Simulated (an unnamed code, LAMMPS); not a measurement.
# An extra electron or hole in a frame of Li+ triflate in propylene carbonate and dimethoxyethane from 470 K (166 atoms)

Does an extra electron or hole in a frame of Li+ triflate in propylene carbonate and dimethoxyethane from 470 K (166 atoms) stay spread out, or do the atoms trap it?

Method: Kohn-Sham DFT, r2SCAN+D4, PAW (set soft_2), plane waves, in the unnamed code.

### 1. Starting point

The cell holds 166 atoms: 42 C, 30 O, 84 H, 2 S, 6 F and 2 Li. Its edges and angles: a = 12.832 Å, b = 12.832 Å, c = 12.832 Å, α = 90.0°, β = 90.0°, γ = 90.0°. 4 propylene carbonate, 6 dimethoxyethane, 2 Li+, 2 triflate placed at random, at 0.991 g/cm³; overlaps pushed apart, then 10 ps at 550 K with Joung-Cheatham ions (J. Phys. Chem. B 112, 9020 (2008)); MMFF94 bonds, angles, torsions, charges and radii (Halgren, J. Comput. Chem. 17, 490 (1996)) in harmonic and 12-6 forms; charges of ions scaled by 0.8. Snapshot after 30 ps at 470 K and fixed volume.

What the set-up can't give: The network of contacts between molecules at the start is that of the classical potential that made the cell, and needn't be the one that DFT or experiment would give. Sampling is at Γ alone, for a cell whose shortest periodic width is 13 Å. The liquid is relaxed first, so the results are those of a frozen frame at zero temperature.

### 2. Single point at the start

The forces at the start show how far the geometry lies from a minimum of this functional.

input.yaml

```yaml
crystal:
  lattice:
    - [12.83239, 0.0, 0.0]
    - [0.0, 12.83239, 0.0]
    - [0.0, 0.0, 12.83239]
  atoms:
    - { symbol: C, position: [0.99616, 0.85507, 0.97967] }
    - { symbol: O, position: [0.09121, 0.80752, 0.97682] }
    - { symbol: C, position: [0.09599, 0.74064, 0.88672] }
    - { symbol: C, position: [0.19816, 0.68404, 0.8997] }
    - { symbol: O, position: [0.17955, 0.57702, 0.9263] }
    - { symbol: C, position: [0.15976, 0.50749, 0.84353] }
    - { symbol: H, position: [0.9838, 0.88564, 0.05735] }
    - { symbol: H, position: [0.93521, 0.78918, 0.96804] }
    - { symbol: H, position: [0.99539, 0.922, 0.92838] }
    - { symbol: H, position: [0.08858, 0.79393, 0.8139] }
    - { symbol: H, position: [0.03154, 0.68538, 0.89108] }
    - { symbol: H, position: [0.24426, 0.71919, 0.96529] }
    - { symbol: H, position: [0.24612, 0.69156, 0.83145] }
    - { symbol: H, position: [0.23298, 0.46016, 0.82798] }
    - { symbol: H, position: [0.12007, 0.54944, 0.77993] }
    - { symbol: H, position: [0.10562, 0.44629, 0.8672] }
    - { symbol: C, position: [0.77915, 0.02892, 0.50274] }
    - { symbol: O, position: [0.7999, 0.01001, 0.39444] }
    - { symbol: C, position: [0.79455, 0.1042, 0.33367] }
    - { symbol: C, position: [0.83127, 0.09827, 0.21422] }
    - { symbol: O, position: [0.93733, 0.10685, 0.19875] }
    - { symbol: C, position: [0.99576, 0.02014, 0.2309] }
    - { symbol: H, position: [0.73, 0.09359, 0.52048] }
    - { symbol: H, position: [0.85512, 0.05702, 0.53972] }
    - { symbol: H, position: [0.75371, 0.9708, 0.55247] }
    - { symbol: H, position: [0.85094, 0.16358, 0.36649] }
    - { symbol: H, position: [0.70904, 0.13493, 0.34363] }
    - { symbol: H, position: [0.80435, 0.16524, 0.18241] }
    - { symbol: H, position: [0.8043, 0.0246, 0.17893] }
    - { symbol: H, position: [0.951, 0.94916, 0.21509] }
    - { symbol: H, position: [0.00928, 0.01708, 0.31398] }
    - { symbol: H, position: [0.06633, 0.03569, 0.18921] }
    [... 128 atom lines left out ...]
    - { symbol: C, position: [0.32736, 0.60026, 0.62157] }
    - { symbol: F, position: [0.30438, 0.50472, 0.58034] }
    - { symbol: F, position: [0.32091, 0.57608, 0.72189] }
    - { symbol: F, position: [0.43424, 0.61758, 0.60359] }
    - { symbol: Li, position: [0.68947, 0.42747, 0.00755] }
    - { symbol: Li, position: [0.00064, 0.71812, 0.5838] }
kpoints:
  mp_grid: { grid: [1, 1, 1] }
hamiltonian:
  xc: r2scan
  dispersion: d4
scf:
  occupations: { method: fixed }
output:
  forces: true
```

Launch:

```bash
> dft run input.yaml --threads 8 --pin off --max-ram 15872MiB --backend cpu --events-out ev --progress --plain --runs-dir out
```

Numbers of over 12 decimals in the logs are rounded to 6 here.

The log of the run:

```text
[...]
Pseudopotentials: kind: paw
Pseudopotential: C, paw, valence charge 4, recommended cutoff 500 eV (meta_gga), C.paw
Pseudopotential: O, paw, valence charge 6, recommended cutoff 500 eV (meta_gga), O.paw
Pseudopotential: H, paw, valence charge 1, recommended cutoff 500 eV (meta_gga), H.paw
Pseudopotential: S, paw, valence charge 6, recommended cutoff 500 eV (meta_gga), S.paw
Pseudopotential: F, paw, valence charge 7, recommended cutoff 500 eV (meta_gga), F.paw
Pseudopotential: Li, paw, valence charge 3, recommended cutoff 500 eV (meta_gga), Li.paw
[...]
Crystal: 166 atoms, lattice volume = 2113.113 Å³
Basis set: ecut = 500 eV, 53715 PW (Γ), exchange–correlation on 384×384×384 points (64 copies of the dense FFT grid, shifted against one another)
Bands: 412, of which v1, the nominal top of the filled ones, is band 246 counted from 1 (245 counted from 0)
Symmetry: 1 space group operations
Space group: P1 (ITA 1), of the structure as read, at distance tolerance 1.3e-4 Å
k-points: 1
[...]
Initial density: superposition of atomic densities (neutral atoms: chi_scale 0, normalization atom), corrected by the library's trained network
Initial wavefunctions: pseudopotential atomic-orbital guess
[...]
SCF iter   1: F=—  HF=-36033.571862 eV  |F-HF|=—  |Δ(HF+E_count)|=         —  Δρ=8.59e-3  dr2=1.76e0  dr2_τ=1.29e1  ethr=1.77e-3  ⟨swp⟩=4.0  Hψ=1371  notcnv=0  defer=162
preconditioner: auto → Resta (q_TF=auto, 2.140 Å⁻¹)  ε∞=2.2  [insulator: Δε(μ)=5.002 eV  Ē_g=15.608 eV  n_scr=364 (ndim 8)  ℏωp=16.8 eV  f_vac=0.363  ε∞_Penn≈2.2]
SCF iter   2: F=—  HF=-36031.941775 eV  |F-HF|=—  |Δ(HF+E_count)|=    1.63e0  Δρ=4.49e-3  dr2=2.94e-1  dr2_τ=4.71e-2  ethr=3.58e-4  ⟨swp⟩=3.0  Hψ=667  notcnv=0  defer=163
SCF iter   3: F=—  HF=-36031.936047 eV  |F-HF|=—  |Δ(HF+E_count)|=   5.73e-3  Δρ=1.90e-3  dr2=8.42e-2  dr2_τ=5.55e-3  ethr=5.98e-5  ⟨swp⟩=3.0  Hψ=476  notcnv=0  defer=72
automatic band count: iteration 3 solves 320 bands in place of 412: the levels show a gap, and the empty bands left out lie too high to hold charge; the band table lists the bands solved (type scf.n_extra_bands for more)
SCF iter   4: F=—  HF=-36031.950576 eV  |F-HF|=—  |Δ(HF+E_count)|=   1.45e-2  Δρ=9.05e-4  dr2=1.80e-2  dr2_τ=2.41e-3  ethr=1.71e-5  ⟨swp⟩=3.0  Hψ=553  notcnv=0  defer=72
SCF iter   5: F=—  HF=-36031.954548 eV  |F-HF|=—  |Δ(HF+E_count)|=   3.97e-3  Δρ=3.16e-4  dr2=2.42e-3  dr2_τ=2.16e-4  ethr=3.66e-6  ⟨swp⟩=3.0  Hψ=511  notcnv=0  defer=72
[...]
SCF iter  10: F=—  HF=-36031.960621 eV  |F-HF|=—  |Δ(HF+E_count)|=   6.36e-6  Δρ=3.75e-6  dr2=3.19e-7  dr2_τ=3.48e-8  ethr=3.28e-10  ⟨swp⟩=2.0  Hψ=490  notcnv=0  defer=72
SCF iter  11: F=-36031.960623 eV  HF=-36031.960622 eV  |F-HF|=2.20e-7  |Δ(HF+E_count)|=   1.09e-6  Δρ=1.34e-6  dr2=4.68e-8  dr2_τ=6.01e-9  ethr=2.03e-11  ⟨swp⟩=5.0  Hψ=1131  notcnv=0
SCF 1 converged in 11 iterations: F = -36031.960623 eV  dr2 = 4.68e-8
[...]
SCF converged after 11 iterations
Free energy (F): -36031.960623 eV
Harris-Foulkes:  -36031.960622 eV  (|F-HF|=2.20e-7)
Internal energy: -36031.960623 eV  (E = F + TS)
E sigma→0 (E₀):  -36031.960623 eV
Fermi energy:    -1.141622 eV
--- Per-component energies (eV) ---
[...]
Σ components = -36031.960623   (vs F -36031.960623, Δ=0.00e0)
--- Forces (eV/Å), atoms counted from 1 ---
  atom   1  C     -1.84591184    -1.16252631     0.79260046
  atom   2  O      1.08335955    -0.72182508    -0.19212714
  atom   3  C      0.65702366     1.86942989    -0.31450533
  atom   4  C      0.33011223    -0.64390391     0.28158783
[...]
atom 166  Li    -0.02207032    -0.28244234    -0.00727631
  max |Σ_I F_I| component: 3.57e-4 eV/Å
```

It took 33 s on 8 threads of Arm Neoverse V2, shared host; peak memory 5.5 GiB.

The r.m.s. force at the start is 1.2 eV/Å.

### 3. Relaxation

With the cell held, the atoms are moved downhill towards a nearby minimum.

input.yaml

```yaml
crystal:
  lattice:
    - [12.83239, 0.0, 0.0]
    - [0.0, 12.83239, 0.0]
    - [0.0, 0.0, 12.83239]
  atoms:
    [... the 166 atom lines of step 2 ...]
kpoints:
  mp_grid: { grid: [1, 1, 1] }
hamiltonian:
  xc: r2scan
  dispersion: d4
scf:
  occupations: { method: fixed }
output:
  forces: true
relax:
  f_tol: 0.06
  max_steps: 150
```

The log of the run:

```text
[...]
Crystal: 166 atoms, lattice volume = 2113.113 Å³
Basis set: ecut = 500 eV, 53715 PW (Γ), exchange–correlation on 384×384×384 points (64 copies of the dense FFT grid, shifted against one another)
Bands: 412, of which v1, the nominal top of the filled ones, is band 246 counted from 1 (245 counted from 0)
Symmetry: 1 space group operations
[...]
k-points: 1
[...]
SCF iter   1: F=—  HF=-36033.571863 eV  |F-HF|=—  |Δ(HF+E_count)|=         —  Δρ=8.59e-3  dr2=1.76e0  dr2_τ=1.29e1  ethr=1.77e-3  ⟨swp⟩=4.0  Hψ=1371  notcnv=0  defer=162
[...]
SCF iter   9: F=-36031.960622 eV  HF=-36031.960615 eV  |F-HF|=6.78e-6  |Δ(HF+E_count)|=   3.36e-5  Δρ=7.87e-6  dr2=1.62e-6  dr2_τ=1.72e-7  ethr=1.82e-9  ⟨swp⟩=2.0  Hψ=810  notcnv=0
SCF 1 converged in 9 iterations: F = -36031.960622 eV  dr2 = 1.62e-6
[...]
relax step   1: F+E_penalty+E_count = -36031.96062159 eV  Δ(F+E_penalty+E_count) = +0.000e0 eV  max|allowed force component| = 5.806e0 eV/Å  Δτ_max = 0.0000 Å  (9 SCF iters, dr2 threshold 9.00e-5 eV, accepted)
[... from here on, the SCF cycles and remarks between the steps are left out ...]
relax step   2: F+E_penalty+E_count = -36039.56671330 eV  Δ(F+E_penalty+E_count) = -7.606e0 eV  max|allowed force component| = 2.786e0 eV/Å  Δτ_max = 0.1903 Å  (7 SCF iters, dr2 threshold 1.00e-4 eV, accepted)
relax step   3: F+E_penalty+E_count = -36041.04888521 eV  Δ(F+E_penalty+E_count) = -1.482e0 eV  max|allowed force component| = 1.417e0 eV/Å  Δτ_max = 0.1930 Å  (7 SCF iters, dr2 threshold 1.00e-4 eV, accepted)
relax step   4: F+E_penalty+E_count = -36041.51647808 eV  Δ(F+E_penalty+E_count) = -4.676e-1 eV  max|allowed force component| = 8.921e-1 eV/Å  Δτ_max = 0.1944 Å  (7 SCF iters, dr2 threshold 1.00e-4 eV, accepted)
relax step   5: F+E_penalty+E_count = -36041.80295835 eV  Δ(F+E_penalty+E_count) = -2.865e-1 eV  max|allowed force component| = 4.048e-1 eV/Å  Δτ_max = 0.1917 Å  (7 SCF iters, dr2 threshold 1.00e-4 eV, accepted)
relax step   6: F+E_penalty+E_count = -36042.00629324 eV  Δ(F+E_penalty+E_count) = -2.033e-1 eV  max|allowed force component| = 2.558e-1 eV/Å  Δτ_max = 0.1938 Å  (7 SCF iters, dr2 threshold 3.37e-5 eV, accepted)
relax step   7: F+E_penalty+E_count = -36042.16010810 eV  Δ(F+E_penalty+E_count) = -1.538e-1 eV  max|allowed force component| = 2.375e-1 eV/Å  Δτ_max = 0.1954 Å  (7 SCF iters, dr2 threshold 1.35e-5 eV, accepted)
relax step   8: F+E_penalty+E_count = -36042.27121278 eV  Δ(F+E_penalty+E_count) = -1.111e-1 eV  max|allowed force component| = 2.583e-1 eV/Å  Δτ_max = 0.1951 Å  (7 SCF iters, dr2 threshold 2.25e-5 eV, accepted)
relax step   9: F+E_penalty+E_count = -36042.34435893 eV  Δ(F+E_penalty+E_count) = -7.315e-2 eV  max|allowed force component| = 4.300e-1 eV/Å  Δτ_max = 0.1949 Å  (7 SCF iters, dr2 threshold 5.75e-5 eV, accepted)
relax step  10: F+E_penalty+E_count = -36042.39877451 eV  Δ(F+E_penalty+E_count) = -5.442e-2 eV  max|allowed force component| = 5.342e-1 eV/Å  Δτ_max = 0.1914 Å  (7 SCF iters, dr2 threshold 1.00e-4 eV, accepted)
relax step  11: F+E_penalty+E_count = -36042.45442427 eV  Δ(F+E_penalty+E_count) = -5.565e-2 eV  max|allowed force component| = 5.197e-1 eV/Å  Δτ_max = 0.1745 Å  (7 SCF iters, dr2 threshold 1.00e-4 eV, accepted)
relax step  12: F+E_penalty+E_count = -36042.50271877 eV  Δ(F+E_penalty+E_count) = -4.829e-2 eV  max|allowed force component| = 5.820e-1 eV/Å  Δτ_max = 0.1949 Å  (7 SCF iters, dr2 threshold 1.00e-4 eV, accepted)
relax step  13: F+E_penalty+E_count = -36042.55477182 eV  Δ(F+E_penalty+E_count) = -5.205e-2 eV  max|allowed force component| = 4.955e-1 eV/Å  Δτ_max = 0.1945 Å  (7 SCF iters, dr2 threshold 1.00e-4 eV, accepted)
relax step  14: F+E_penalty+E_count = -36042.61004845 eV  Δ(F+E_penalty+E_count) = -5.528e-2 eV  max|allowed force component| = 3.075e-1 eV/Å  Δτ_max = 0.1938 Å  (7 SCF iters, dr2 threshold 1.00e-4 eV, accepted)
relax step  15: F+E_penalty+E_count = -36042.65618872 eV  Δ(F+E_penalty+E_count) = -4.614e-2 eV  max|allowed force component| = 2.641e-1 eV/Å  Δτ_max = 0.1950 Å  (7 SCF iters, dr2 threshold 3.64e-5 eV, accepted)
relax step  16: F+E_penalty+E_count = -36042.69121865 eV  Δ(F+E_penalty+E_count) = -3.503e-2 eV  max|allowed force component| = 1.872e-1 eV/Å  Δτ_max = 0.1948 Å  (7 SCF iters, dr2 threshold 2.69e-5 eV, accepted)
relax step  17: F+E_penalty+E_count = -36042.71676636 eV  Δ(F+E_penalty+E_count) = -2.555e-2 eV  max|allowed force component| = 1.979e-1 eV/Å  Δτ_max = 0.1949 Å  (7 SCF iters, dr2 threshold 1.76e-5 eV, accepted)
relax step  18: F+E_penalty+E_count = -36042.73381589 eV  Δ(F+E_penalty+E_count) = -1.705e-2 eV  max|allowed force component| = 2.685e-1 eV/Å  Δτ_max = 0.1948 Å  (7 SCF iters, dr2 threshold 1.97e-5 eV, accepted)
relax step  19: F+E_penalty+E_count = -36042.75174800 eV  Δ(F+E_penalty+E_count) = -1.793e-2 eV  max|allowed force component| = 3.072e-1 eV/Å  Δτ_max = 0.1910 Å  (6 SCF iters, dr2 threshold 7.21e-5 eV, accepted)
relax step  20: F+E_penalty+E_count = -36042.76570658 eV  Δ(F+E_penalty+E_count) = -1.396e-2 eV  max|allowed force component| = 3.577e-1 eV/Å  Δτ_max = 0.1945 Å  (6 SCF iters, dr2 threshold 9.44e-5 eV, accepted)
relax step  21: F+E_penalty+E_count = -36042.77917003 eV  Δ(F+E_penalty+E_count) = -1.346e-2 eV  max|allowed force component| = 3.603e-1 eV/Å  Δτ_max = 0.1951 Å  (6 SCF iters, dr2 threshold 1.00e-4 eV, accepted)
relax step  22: F+E_penalty+E_count = -36042.79233720 eV  Δ(F+E_penalty+E_count) = -1.317e-2 eV  max|allowed force component| = 3.027e-1 eV/Å  Δτ_max = 0.1952 Å  (6 SCF iters, dr2 threshold 1.00e-4 eV, accepted)
relax step  23: F+E_penalty+E_count = -36042.80451370 eV  Δ(F+E_penalty+E_count) = -1.218e-2 eV  max|allowed force component| = 2.060e-1 eV/Å  Δτ_max = 0.1952 Å  (6 SCF iters, dr2 threshold 6.46e-5 eV, accepted)
relax step  24: F+E_penalty+E_count = -36042.81529341 eV  Δ(F+E_penalty+E_count) = -1.078e-2 eV  max|allowed force component| = 1.618e-1 eV/Å  Δτ_max = 0.1960 Å  (7 SCF iters, dr2 threshold 1.97e-5 eV, accepted)
[...]
relax step  30: F+E_penalty+E_count = -36042.88338574 eV  Δ(F+E_penalty+E_count) = -1.244e-2 eV  max|allowed force component| = 1.602e-1 eV/Å  Δτ_max = 0.1952 Å  (9 SCF iters, accepted)
[...]
relax step  32: F+E_penalty+E_count = -36042.91118134 eV  Δ(F+E_penalty+E_count) = -1.374e-2 eV  max|allowed force component| = 9.487e-2 eV/Å  Δτ_max = 0.1946 Å  (7 SCF iters, dr2 threshold 1.49e-5 eV, accepted)
relax step  33: F+E_penalty+E_count = -36042.92653731 eV  Δ(F+E_penalty+E_count) = -1.536e-2 eV  max|allowed force component| = 1.449e-1 eV/Å  Δτ_max = 0.1995 Å  (8 SCF iters, dr2 threshold 4.15e-6 eV, accepted)
relax step  34: F+E_penalty+E_count = -36042.94113679 eV  Δ(F+E_penalty+E_count) = -1.460e-2 eV  max|allowed force component| = 1.684e-1 eV/Å  Δτ_max = 0.1915 Å  (7 SCF iters, dr2 threshold 9.67e-6 eV, accepted)
relax step  35: F+E_penalty+E_count = -36042.95307806 eV  Δ(F+E_penalty+E_count) = -1.194e-2 eV  max|allowed force component| = 1.678e-1 eV/Å  Δτ_max = 0.1909 Å  (7 SCF iters, dr2 threshold 2.84e-5 eV, accepted)
relax step  36: F+E_penalty+E_count = -36042.96146317 eV  Δ(F+E_penalty+E_count) = -8.385e-3 eV  max|allowed force component| = 2.489e-1 eV/Å  Δτ_max = 0.1923 Å  (7 SCF iters, dr2 threshold 2.79e-5 eV, accepted)
relax step  37: F+E_penalty+E_count = -36042.96857455 eV  Δ(F+E_penalty+E_count) = -7.111e-3 eV  max|allowed force component| = 2.394e-1 eV/Å  Δτ_max = 0.0842 Å  (6 SCF iters, dr2 threshold 6.15e-5 eV, accepted)
relax step  38: F+E_penalty+E_count = -36042.97906946 eV  Δ(F+E_penalty+E_count) = -1.049e-2 eV  max|allowed force component| = 1.650e-1 eV/Å  Δτ_max = 0.0992 Å  (7 SCF iters, dr2 threshold 5.30e-5 eV, accepted)
relax step  39: F+E_penalty+E_count = -36042.98491984 eV  Δ(F+E_penalty+E_count) = -5.850e-3 eV  max|allowed force component| = 9.499e-2 eV/Å  Δτ_max = 0.0733 Å  (6 SCF iters, dr2 threshold 1.29e-5 eV, accepted)
relax step  40: F+E_penalty+E_count = -36042.99029591 eV  Δ(F+E_penalty+E_count) = -5.376e-3 eV  max|allowed force component| = 6.227e-2 eV/Å  Δτ_max = 0.1082 Å  (9 SCF iters, accepted)
relax step  41: F+E_penalty+E_count = -36042.99333824 eV  Δ(F+E_penalty+E_count) = -3.042e-3 eV  max|allowed force component| = 5.014e-2 eV/Å  Δτ_max = 0.0748 Å  (9 SCF iters, accepted)
relax step  42: F+E_penalty+E_count = -36042.99645220 eV  Δ(F+E_penalty+E_count) = -3.114e-3 eV  max|allowed force component| = 5.869e-2 eV/Å  Δτ_max = 0.1104 Å  (9 SCF iters, accepted)
relax step  43: F+E_penalty+E_count = -36042.99859366 eV  Δ(F+E_penalty+E_count) = -2.141e-3 eV  max|allowed force component| = 4.087e-2 eV/Å  Δτ_max = 0.0622 Å  (9 SCF iters, accepted)
relax step  44: F+E_penalty+E_count = -36043.00053713 eV  Δ(F+E_penalty+E_count) = -1.943e-3 eV  max|allowed force component| = 4.875e-2 eV/Å  Δτ_max = 0.0670 Å  (9 SCF iters, accepted)
[...]
SCF iter   2: F=-36043.000537 eV  HF=-36043.000537 eV  |F-HF|=9.44e-9  |Δ(HF+E_count)|=   1.64e-8  Δρ=5.35e-7  dr2=5.42e-9  dr2_τ=8.30e-10  ethr=4.79e-12  ⟨swp⟩=4.0  Hψ=949  notcnv=0
SCF 45 converged in 2 iterations: F = -36043.000537 eV  dr2 = 5.42e-9
SCF converged after 2 iterations
Free energy (F): -36043.000537 eV
[...]
Internal energy: -36043.000537 eV  (E = F + TS)
E sigma→0 (E₀):  -36043.000537 eV
Fermi energy:    -1.566799 eV
[...]
Σ components = -36043.000537   (vs F -36043.000537, Δ=0.00e0)
--- Forces (eV/Å), atoms counted from 1 ---
  atom   1  C      0.00402706    -0.00243975     0.00174018
  atom   2  O      0.00006467     0.00064443    -0.00643513
  atom   3  C     -0.00088396     0.00581411     0.00078653
  atom   4  C     -0.00083988    -0.00729194     0.00191013
[...]
atom 166  Li    -0.00090478     0.00036794    -0.01020521
  max |Σ_I F_I| component: 1.48e-4 eV/Å
--- Relaxed structure (44 steps of the walk, 44 accepted, 0 SCFs on fresh bases) ---
  F+E_penalty+E_count = -36043.00053713 eV   max|allowed force component| = 4.875e-2 eV/Å
  atoms:
    - { symbol: C, position: [0.952757, 0.858001, 0.919238] }
    - { symbol: O, position: [0.055063, 0.818370, 0.931337] }
    - { symbol: C, position: [0.081193, 0.750344, 0.847893] }
    - { symbol: C, position: [0.184611, 0.699244, 0.870065] }
[...]
- { symbol: Li, position: [-0.033717, 0.718231, 0.523082] }
```

Elapsed: 18 min, on 8 threads; peak memory 5.4 GiB.

The relaxation converged after 44 steps, 11.0 eV below its start, with a largest force component of 0.049 eV/Å.

(Continued in part 2 of 4.)

[Logs are printed without paths, hosts, clocks, repeated set-up lines and the standing remarks that a program may print on its own settings, such as how far it seeks lower states.]

[Hosts, paths, dates, database ids (printed as entryN), source tags and the programs' standing remarks are cut or masked in the printed files.]

[The MMFF94 radii named for the starting cell were scaled by 0.96; in molecules described by MMFF94, hydrogen bound to N, O or S took a small fixed 12-6 site in their place.]
